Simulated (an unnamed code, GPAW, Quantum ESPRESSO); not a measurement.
# Angle-resolved view of monolayer AlCl3, part 5 of 8

Aim: the bands that angle-resolved photoemission would see on monolayer AlCl3, and the vacuum level.

unnamed code, Quantum ESPRESSO 7.5 and GPAW 26.7.0; DFT, PBEsol, plane-wave PAW, default files, scalar-relativistic (the session's first sound run).

So far, gap on the k-mesh (eV): step 3 (relaxation, PBEsol) 5.65; step 4 (layer-resolved bands, DOS and potential, PBEsol) 5.55; step 5 (the same cell in Quantum ESPRESSO) 5.52.

### 8. Quantum ESPRESSO: bands

Level of this step: DFT, PBEsol, plane waves, ultrasoft GBRV pseudopotentials, scalar-relativistic (Quantum ESPRESSO).

The bands are solved at chosen points on the fixed potential, and their plane-wave coefficients give each state's share by layer.

The input, bands.in:

```
&control
  calculation = 'bands'
  prefix = 'pes'
  outdir = './tmp'
  pseudo_dir = './pp'
  verbosity = 'high'
/
&system
  ibrav = 0
  nat = 8
  ntyp = 2
  ecutwfc = 40.0
  ecutrho = 200.0
  occupations = 'smearing'
  nbnd = 32
  smearing = 'fd'
  degauss = 0.00147
/
&electrons
  conv_thr = 8e-09
  mixing_beta = 0.3
  electron_maxstep = 120
  mixing_mode = 'local-TF'
  diago_full_acc = .true.
/
ATOMIC_SPECIES
Cl 35.4500 cl_pbesol_v1.4.uspp.F.UPF
Al 26.9815 al_pbesol_v1.uspp.F.UPF
CELL_PARAMETERS angstrom
 5.909952453 0.000000000 0.000000000
 -2.950927294 5.120504478 0.000000000
 0.000000000 0.000000000 17.642618353
ATOMIC_POSITIONS crystal
Cl 0.816239793 0.816239793 0.575305317
Cl 0.532364194 0.174507893 0.575200777
Cl 0.174507893 0.532364194 0.575200777
Al 0.841002470 0.507887932 0.500000000
Al 0.507887932 0.841002470 0.500000000
Cl 0.174382510 0.816526208 0.424799223
Cl 0.816526208 0.174382510 0.424799223
Cl 0.532650609 0.532650609 0.424694683
K_POINTS crystal
48
 0.33333333 0.33333333 0.00000000 1
 0.31666667 0.31666667 0.00000000 1
 0.30000000 0.30000000 0.00000000 1
 0.28333333 0.28333333 0.00000000 1
 0.26666667 0.26666667 0.00000000 1
 0.25000000 0.25000000 0.00000000 1
 ! [... 40 more points ...]
 0.36666667 0.26666667 0.00000000 1
 0.35000000 0.30000000 0.00000000 1
```

Launch:

```bash
OMP_NUM_THREADS=1 mpirun -n 8 pw.x -nk 8 -in bands.in > bands.out
```

What it wrote:

```text
[banner, memory and clock lines left out]
Program PWSCF v.7.5 starts

          URL

     Atomic positions and unit cell read from directory:
     ./tmp/pes.save/

     G-vector sticks info

     bravais-lattice index     =            0
     lattice parameter (alat)  =      11.1682  a.u.
     unit-cell volume          =    3602.9346 (a.u.)^3
     number of atoms/cell      =            8
     number of atomic types    =            2
     number of electrons       =        48.00
     number of Kohn-Sham states=           32
     kinetic-energy cutoff     =      40.0000  Ry
     charge density cutoff     =     200.0000  Ry
     Exchange-correlation= SLA  PW   PSX  PSC
                           (   1   4  10   8   0   0   0)

     celldm(1)=  11.168192  celldm(2)=   0.000000  celldm(3)=   0.000000
     celldm(4)=   0.000000  celldm(5)=   0.000000  celldm(6)=   0.000000

     crystal axes: (cart. coord. in units of alat)
               a(1) = (   1.000000   0.000000   0.000000 )
               a(2) = (  -0.499315   0.866421   0.000000 )
               a(3) = (   0.000000   0.000000   2.985239 )

     reciprocal axes: (cart. coord. in units 2 pi/alat)
               b(1) = (  1.000000  0.576296 -0.000000 )
               b(2) = (  0.000000  1.154174  0.000000 )
               b(3) = (  0.000000 -0.000000  0.334982 )

     PseudoPot. # 1 for Cl read from file:
     ./pp/cl_pbesol_v1.4.uspp.F.UPF
     Pseudo is Ultrasoft + core correction, Zval =  7.0
     Generated by new atomic code, or converted to UPF format
     Using radial grid of  909 points,  6 beta functions with:
                l(1) =   0
                l(2) =   0
                l(3) =   1
                l(4) =   1
                l(5) =   2
                l(6) =   2
     Q(r) pseudized with  8 coefficients,  rinner =    1.300   1.300   1.300
                                                       1.300   1.300

     PseudoPot. # 2 for Al read from file:
     ./pp/al_pbesol_v1.uspp.F.UPF
     Pseudo is Ultrasoft + core correction, Zval =  3.0
     Generated by new atomic code, or converted to UPF format
     Using radial grid of  893 points,  3 beta functions with:
                l(1) =   0
                l(2) =   1
                l(3) =   2
     Q(r) pseudized with  8 coefficients,  rinner =    0.900   0.900   0.900
                                                       0.900   0.900

     atomic species   valence    mass     pseudopotential
     Cl                7.00    35.45000     Cl( 1.00)
     Al                3.00    26.98150     Al( 1.00)

     No symmetry found

                                    s                        frac. trans.

      isym =  1     identity

 cryst.   s( 1) = (     1          0          0      )
                  (     0          1          0      )
                  (     0          0          1      )

 cart.    s( 1) = (  1.0000000 -0.0000000  0.0000000 )
                  (  0.0000000  1.0000000  0.0000000 )
                  (  0.0000000  0.0000000  1.0000000 )

   Cartesian axes

     site n.     atom                  positions (alat units)
         1        Cl     tau(   1) = (   0.4086791   0.7072070   1.7174237  )
         2        Cl     tau(   2) = (   0.4452298   0.1511972   1.7171116  )
         3        Cl     tau(   3) = (  -0.0913095   0.4612513   1.7171116  )
         4        Al     tau(   4) = (   0.5874065   0.4400446   1.4926193  )
         5        Al     tau(   5) = (   0.0879629   0.7286619   1.4926193  )
         6        Cl     tau(   6) = (  -0.2333212   0.7074551   1.2681270  )
         7        Cl     tau(   7) = (   0.7294544   0.1510886   1.2681270  )
         8        Cl     tau(   8) = (   0.2666902   0.4614995   1.2678150  )

   Crystallographic axes

     site n.     atom                  positions (cryst. coord.)
         1        Cl     tau(   1) = (  0.8162398  0.8162398  0.5753053  )
         2        Cl     tau(   2) = (  0.5323642  0.1745079  0.5752008  )
         3        Cl     tau(   3) = (  0.1745079  0.5323642  0.5752008  )
         4        Al     tau(   4) = (  0.8410025  0.5078879  0.5000000  )
         5        Al     tau(   5) = (  0.5078879  0.8410025  0.5000000  )
         6        Cl     tau(   6) = (  0.1743825  0.8165262  0.4247992  )
         7        Cl     tau(   7) = (  0.8165262  0.1743825  0.4247992  )
         8        Cl     tau(   8) = (  0.5326506  0.5326506  0.4246947  )

     number of k points=    48  Fermi-Dirac smearing, width (Ry)=  0.0015
                       cart. coord. in units 2pi/alat
        k(    1) = (   0.3333333   0.5768234   0.0000000), wk =   0.0416667
        k(    2) = (   0.3166667   0.5479822   0.0000000), wk =   0.0416667
        k(    3) = (   0.3000000   0.5191410   0.0000000), wk =   0.0416667
        k(    4) = (   0.2833333   0.4902998   0.0000000), wk =   0.0416667
        k(    5) = (   0.2666667   0.4614587   0.0000000), wk =   0.0416667
        k(    6) = (   0.2500000   0.4326175   0.0000000), wk =   0.0416667
        k(    7) = (   0.2333333   0.4037763   0.0000000), wk =   0.0416667
        k(    8) = (   0.2166667   0.3749352   0.0000000), wk =   0.0416667
        k(    9) = (   0.2000000   0.3460940   0.0000000), wk =   0.0416667
        k(   10) = (   0.1833333   0.3172528   0.0000000), wk =   0.0416667
        k(   11) = (   0.1666667   0.2884117   0.0000000), wk =   0.0416667
        k(   12) = (   0.1500000   0.2595705   0.0000000), wk =   0.0416667
        k(   13) = (   0.1333333   0.2307293   0.0000000), wk =   0.0416667
        k(   14) = (   0.1166667   0.2018882   0.0000000), wk =   0.0416667
        k(   15) = (   0.1000000   0.1730470   0.0000000), wk =   0.0416667
        k(   16) = (   0.0833333   0.1442058   0.0000000), wk =   0.0416667
[...]
cryst. coord.
[...]
k(   41) = (   0.4666667   0.0666667   0.0000000), wk =   0.0416667
        k(   42) = (   0.4500000   0.1000000   0.0000000), wk =   0.0416667
        k(   43) = (   0.4333333   0.1333333   0.0000000), wk =   0.0416667
        k(   44) = (   0.4166667   0.1666667   0.0000000), wk =   0.0416667
        k(   45) = (   0.4000000   0.2000000   0.0000000), wk =   0.0416667
        k(   46) = (   0.3833333   0.2333333   0.0000000), wk =   0.0416667
        k(   47) = (   0.3666667   0.2666667   0.0000000), wk =   0.0416667
        k(   48) = (   0.3500000   0.3000000   0.0000000), wk =   0.0416667

     Dense  grid:   172109 G-vectors     FFT dimensions: (  54,  54, 160)

     Smooth grid:   123139 G-vectors     FFT dimensions: (  45,  45, 135)

     The potential is recalculated from file :
     ./tmp/pes.save/charge-density

     negative rho (up, down):  8.977E-02 0.000E+00
     Starting wfcs are   32 randomized atomic wfcs

     Band Structure Calculation
     Davidson diagonalization with overlap

     Computing kpt #:     1  of     6 on this pool

     Computing kpt #:     2  of     6 on this pool

     Computing kpt #:     3  of     6 on this pool

     Computing kpt #:     4  of     6 on this pool

     Computing kpt #:     5  of     6 on this pool
     c_bands:  1 eigenvalues not converged

     Computing kpt #:     6  of     6 on this pool

     ethr =  1.67E-11,  avg # of iterations = 83.4

     End of band structure calculation

          k = 0.3333 0.5768 0.0000 ( 15433 PWs)   bands (ev):

   -18.5957 -18.5880 -18.0903 -17.7954 -17.7871 -17.5630  -9.2090  -9.2075
    -8.0495  -8.0492  -7.8142  -6.9416  -6.9412  -6.8181  -6.4833  -5.8458
    -5.5332  -5.4369  -5.4285  -5.2176  -5.2096  -4.9212  -4.7137  -4.7092
     1.0626   1.0640   2.9505   2.9512   3.4601   3.7503   3.7528   4.0185

          k = 0.3167 0.5480 0.0000 ( 15385 PWs)   bands (ev):

   -18.6336 -18.5504 -18.0886 -17.8127 -17.7700 -17.5632  -9.2677  -9.1516
    -8.0906  -8.0196  -7.7977  -6.9765  -6.9407  -6.7819  -6.4816  -5.8435
    -5.5396  -5.4450  -5.4229  -5.2311  -5.1979  -4.9215  -4.7246  -4.7004
     1.0412   1.0925   2.9344   2.9801   3.4621   3.7511   3.7538   4.0247

          k = 0.3000 0.5191 0.0000 ( 15403 PWs)   bands (ev):

   -18.6751 -18.5103 -18.0834 -17.8317 -17.7522 -17.5632  -9.3293  -9.0982
    -8.1292  -8.0146  -7.7501  -7.0224  -6.9684  -6.7007  -6.4781  -5.8362
    -5.5598  -5.4578  -5.4144  -5.2516  -5.1854  -4.9222  -4.7353  -4.6948
     1.0307   1.1242   2.9243   3.0282   3.4658   3.7467   3.7685   4.0374

          k = 0.2833 0.4903 0.0000 ( 15383 PWs)   bands (ev):

   -18.7190 -18.4681 -18.0752 -17.8522 -17.7338 -17.5630  -9.3914  -9.0500
    -8.1653  -8.0240  -7.6853  -7.0765  -6.9926  -6.6030  -6.4766  -5.8235
    -5.5933  -5.4649  -5.4118  -5.2799  -5.1731  -4.9233  -4.7398  -4.6972
     1.0292   1.1598   2.9199   3.0935   3.4691   3.7384   3.7988   4.0507

          k = 0.2667 0.4615 0.0000 ( 15365 PWs)   bands (ev):

[...]
k = 0.2500 0.4326 0.0000 ( 15355 PWs)   bands (ev):

[...]
k = 0.2333 0.4038 0.0000 ( 15377 PWs)   bands (ev):

[...]
k = 0.2167 0.3749 0.0000 ( 15381 PWs)   bands (ev):

[...]
k = 0.2000 0.3461 0.0000 ( 15367 PWs)   bands (ev):

[...]
k = 0.1833 0.3173 0.0000 ( 15373 PWs)   bands (ev):

[...]
k = 0.1667 0.2884 0.0000 ( 15373 PWs)   bands (ev):

[...]
k = 0.1500 0.2596 0.0000 ( 15385 PWs)   bands (ev):

[...]
k = 0.1333 0.2307 0.0000 ( 15389 PWs)   bands (ev):

[...]
k = 0.1167 0.2019 0.0000 ( 15393 PWs)   bands (ev):

[...]
k = 0.1000 0.1730 0.0000 ( 15385 PWs)   bands (ev):

[...]
k = 0.0833 0.1442 0.0000 ( 15383 PWs)   bands (ev):

[...]
k = 0.4667 0.3459 0.0000 ( 15410 PWs)   bands (ev):

[...]
k = 0.4500 0.3748 0.0000 ( 15422 PWs)   bands (ev):

[...]
k = 0.4333 0.4036 0.0000 ( 15418 PWs)   bands (ev):

[...]
k = 0.4167 0.4325 0.0000 ( 15408 PWs)   bands (ev):

[...]
k = 0.4000 0.4614 0.0000 ( 15408 PWs)   bands (ev):

[...]
k = 0.3833 0.4902 0.0000 ( 15412 PWs)   bands (ev):

[...]
k = 0.3667 0.5191 0.0000 ( 15403 PWs)   bands (ev):

   -18.6607 -18.5266 -18.0823 -17.8249 -17.7589 -17.5633  -9.3288  -9.0967
    -8.1562  -7.9593  -7.7751  -7.0506  -6.9129  -6.7443  -6.4643  -5.8390
    -5.5587  -5.4739  -5.4022  -5.2287  -5.1996  -4.9231  -4.7574  -4.6766
     1.0126   1.1423   2.9479   3.0025   3.4715   3.7192   3.7813   4.0491

          k = 0.3500 0.5480 0.0000 ( 15403 PWs)   bands (ev):

   -18.6288 -18.5556 -18.0884 -17.8099 -17.7729 -17.5631  -9.2680  -9.1510
    -8.0996  -8.0055  -7.8023  -6.9903  -6.9187  -6.7925  -6.4795  -5.8438
    -5.5396  -5.4509  -5.4172  -5.2250  -5.2030  -4.9216  -4.7309  -4.6946
     1.0368   1.0970   2.9403   2.9740   3.4627   3.7412   3.7618   4.0263

     XML data file, pseudopotentials, collected wavefunctions

```

A(k,E), total over k along the path and E. Zero: valence-band maximum.

Ten even steps from '_' (0.0 eV⁻¹) to '@' (7.1 eV⁻¹), each cell a mean:
```
******########**====++++++++++====++######++########********
========------==++==============++++====++++================
____________........::::::::::....__________________________
____________________________________________________________
--------------------::::::::::----------::::....::::::::----
......____________..............________....................
____________________________________________________________
____________________________________________________________
____________________________________________________________
____________________________________________________________
____________________________________________________________
____________________________________________________________
____________________________________________________________
____________________________________________________________
************######%%%%%%%%%%%%%%##########******************
@@@@@@@@@@@@%%%%%%##############%%@@@@%%%%%%%%%%%%%%@@@@@@@@
------==++++++****##**********####**++**######****++==------
++++====--====--..____......____..::----::..::::::--====++++
----======--::::::----::::::------::::::==++++++++====------
++====------==++++++++******++++++++====------------======++
....::::::::------::::::::::::::::--::::::::::::::::::::....
----::::::........................................::::::----
```
Columns: k along the path (Å⁻¹) from 0 to 1.68; rows upwards: E (eV) from -4.68 to 8.60.

Peaks of A(k,E) at the labelled points: for each region the eleven nearest the zero at most, each over 6 % of that point's highest, and the highest may be left out; weight and spread sum the levels within three half widths or 0.3 eV, so near peaks share levels. Peaks of the spectral function, the first 40 of 99 rows:

```csv
point,weight on,E (eV),A (1/eV),weight near the peak,rms spread of levels (eV)
K,total,-4.58,7.921,2,0.001
K,total,-3.42,8.392,3,0.111
K,total,-3.2,4.989,3,0.111
K,total,-2.32,9.461,3,0.058
K,total,-1.86,4.642,1,0
K,total,-1.22,4.849,1,0
K,total,-0.82,10.86,5,0.129
K,total,-0.6,9.711,5,0.188
K,total,-0.3,5.882,5,0.225
K,total,-0.1,8.826,3,0.099
K,total,5.68,7.992,2,0.001
K,top,-4.58,2.351,0.593,0.001
K,top,-3.44,2.772,0.968,0.109
K,top,-3.2,1.545,0.968,0.109
K,top,-2.32,3.187,1.006,0.058
K,top,-1.86,1.545,0.331,0
K,top,-1.22,1.754,0.364,0
K,top,-0.82,3.68,1.769,0.132
K,top,-0.6,3.511,1.724,0.186
K,top,-0.3,2.09,1.861,0.227
K,top,-0.1,3.424,1.13,0.097
K,top,5.68,2.092,0.523,0.001
K,middle,-4.58,1.875,0.475,0.001
K,middle,-3.42,1.417,0.572,0.116
K,middle,-3.2,1.131,0.572,0.116
K,middle,-2.32,1.542,0.5,0.059
K,middle,-1.86,0.724,0.156,0
K,middle,-1.22,0.542,0.11,0
K,middle,-0.82,1.499,0.588,0.116
K,middle,-0.6,1.061,0.655,0.193
K,middle,-0.3,0.671,0.462,0.212
K,middle,-0.1,0.613,0.253,0.105
K,middle,5.68,2.449,0.614,0.001
Γ,total,-4.18,4.135,1,0
Γ,total,-3.42,10.22,3,0.04
Γ,total,-2.9,8.29,2,0.003
Γ,total,-1.68,4.532,1,0
Γ,total,-1.34,5.476,3,0.1
Γ,total,-1.12,9.209,3,0.1
Γ,total,-0.82,9.163,3,0.099
```

Levels are drawn here with a half width of 0.08 eV, so heights of A(k,E) don't compare between steps with other widths.

(Part 5 of 8 ends here.)

[Logs are printed without paths, hosts, clocks, repeated set-up lines and the standing remarks that a program may print on its own settings, such as how far it seeks lower states.]

[Hosts, paths, dates, database ids (printed as entryN), source tags and the programs' standing remarks are cut or masked in the printed files.]

[Maps of the electrostatic potential energy from the unnamed code leave out the sawtooth potential of an applied field or a dipole correction, so their vacuum need not be flat; work functions include it.]
